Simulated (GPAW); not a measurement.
MgTi2O4 (Imm2), Ti K edge of atom 1, with 2 O at 1.96 Å, 1 O at 2.04 Å, 2 O at 2.11 Å and 1 O at 2.21 Å (distorted octahedral, site symmetry mm2). Method: GPAW, LDA, excited-electron core hole (neutral cell), 14-atom cell with 5.4 Å between holes, 4×4×4 k points, dipole transitions, Gaussian full width 0.94 eV up to 4 eV, rising linearly to 3.5 eV at 25 eV.

```xyz
7
Lattice="-1.9495 2.1084 4.6094 1.9495 -2.1084 4.6094 1.9495 2.1084 -4.6094" Properties=species:S:1:pos:R:3 pbc="T T T"
Ti    0.0000    0.0000    9.0322
Ti    1.9495    0.0000    2.5863
Mg    0.0000    2.1084    1.8727
O     0.0000    0.0000    6.9967
O     1.9495    0.0000    4.4998
O     0.0000    0.0000    2.0273
O     0.0000    2.1084    4.5926
```

Energy from the lowest empty level; a common scale on which the isotropic spectrum has a mean of 1 over the first 20 eV.

```csv
E (eV),curve 1,curve 2,curve 3
-2.0,0.00,0.00,0.00
-1.4,0.00,0.00,0.00
-0.8,0.00,0.00,0.01
-0.2,0.02,0.01,0.06
0.4,0.12,0.03,0.06
1.0,0.20,0.11,0.03
1.6,0.18,0.14,0.09
2.2,0.13,0.11,0.14
2.8,0.09,0.17,0.10
3.4,0.09,0.31,0.19
4.0,0.12,0.27,0.30
4.6,0.18,0.13,0.27
5.2,0.31,0.08,0.18
5.8,0.44,0.26,0.18
6.4,0.54,0.63,0.20
7.0,0.58,0.84,0.20
7.6,0.60,0.70,0.18
8.2,0.67,0.54,0.21
8.8,0.75,0.62,0.30
9.4,0.80,0.83,0.36
10.0,0.89,1.05,0.39
10.6,1.08,1.19,0.53
11.2,1.35,1.29,0.82
11.8,1.56,1.30,1.19
12.4,1.61,1.24,1.43
13.0,1.64,1.23,1.38
13.6,1.85,1.45,1.17
14.2,2.20,1.98,1.00
14.8,2.53,2.70,1.01
15.4,2.72,3.21,1.20
16.0,2.69,3.19,1.50
16.6,2.50,2.72,1.84
17.2,2.21,2.14,2.11
17.8,1.88,1.68,2.23
18.4,1.56,1.40,2.19
19.0,1.30,1.22,2.02
19.6,1.11,1.10,1.80
20.2,0.95,1.00,1.55
20.8,0.83,0.93,1.32
21.4,0.76,0.89,1.12
22.0,0.76,0.90,0.97
22.6,0.81,0.93,0.88
23.2,0.89,0.99,0.83
23.8,0.98,1.07,0.81
24.4,1.06,1.17,0.84
25.0,1.15,1.25,0.90
25.6,1.22,1.30,1.02
26.2,1.26,1.31,1.18
26.8,1.26,1.27,1.37
27.4,1.22,1.22,1.54
28.0,1.16,1.16,1.69
28.6,1.10,1.10,1.77
29.2,1.04,1.05,1.80
29.8,1.00,1.00,1.77
30.4,0.97,0.95,1.71
31.0,0.93,0.91,1.62
31.6,0.87,0.86,1.52
```

Q: The curves are for the electric vector along different Cartesian axes of the cell as given, averaged over the symmetry-equivalent atoms. Which is which?

Curve 1: along z, main maxima 1.1 eV (0.20), 15.6 eV (2.73) and 26.5 eV (1.26). Curve 2: along y, main maxima 3.6 eV (0.32), 7.0 eV (0.84), 11.6 eV (1.31), 15.7 eV (3.27) and 25.9 eV (1.31). Curve 3: along x, main maxima 4.2 eV (0.32), 12.6 eV (1.44), 17.9 eV (2.24) and 29.2 eV (1.80). A K edge sees empty p states. The first eV above the zero hold little dipole weight, as the lowest empty bands are of d character; the main edge, of 4p character, rises through 0.6 near 9 eV above the zero. Each direction probes the empty orbitals that point along it. The unit cell's mesh shows no gap over 0.35 eV. That is right for a metallic compound; for a small-gap or correlated insulator it would be the fault of the functional or of the assumed magnetic order, and the hole would be screened too well. Quadrupole 1s→3d transitions, which feed the pre-edge, are not in the dipole spectrum.

Measured cost of the runs behind these results (GPAW, LDA, MgTi2O4, cutoff 500 eV), all on 4 MPI ranks of Intel Xeon Platinum 8559C (Emerald Rapids), shared host:

| run | atoms | k-mesh | spectrum's k-mesh | empty bands | core hole | wall time |
| --- | --- | --- | --- | --- | --- | --- |
| SCF | 7 | 9×9×9 | – | – | – | 60 s |
| core-level spectrum | 14 | 4×4×4 | 4×4×4 | 113 | XCH | 88 s |

[Banner, clock and machine lines of the logs are left out without a mark of their own.]

[Logs are printed without paths, hosts, clocks, repeated set-up lines and the standing remarks that a program may print on its own settings, such as how far it seeks lower states.]

[Hosts, paths, dates, database ids (printed as entryN), source tags and the programs' standing remarks are cut or masked in the printed files.]

[Lists of maxima count a maximum above −3 eV only where it reaches 4 % of the highest in the window and stands out from its surroundings by 2 % of it (1.5 % where it reaches 55 %); shoulders and weaker maxima are passed over, and of the rest the first, up to two pre-edge ones and the few strongest are named.]
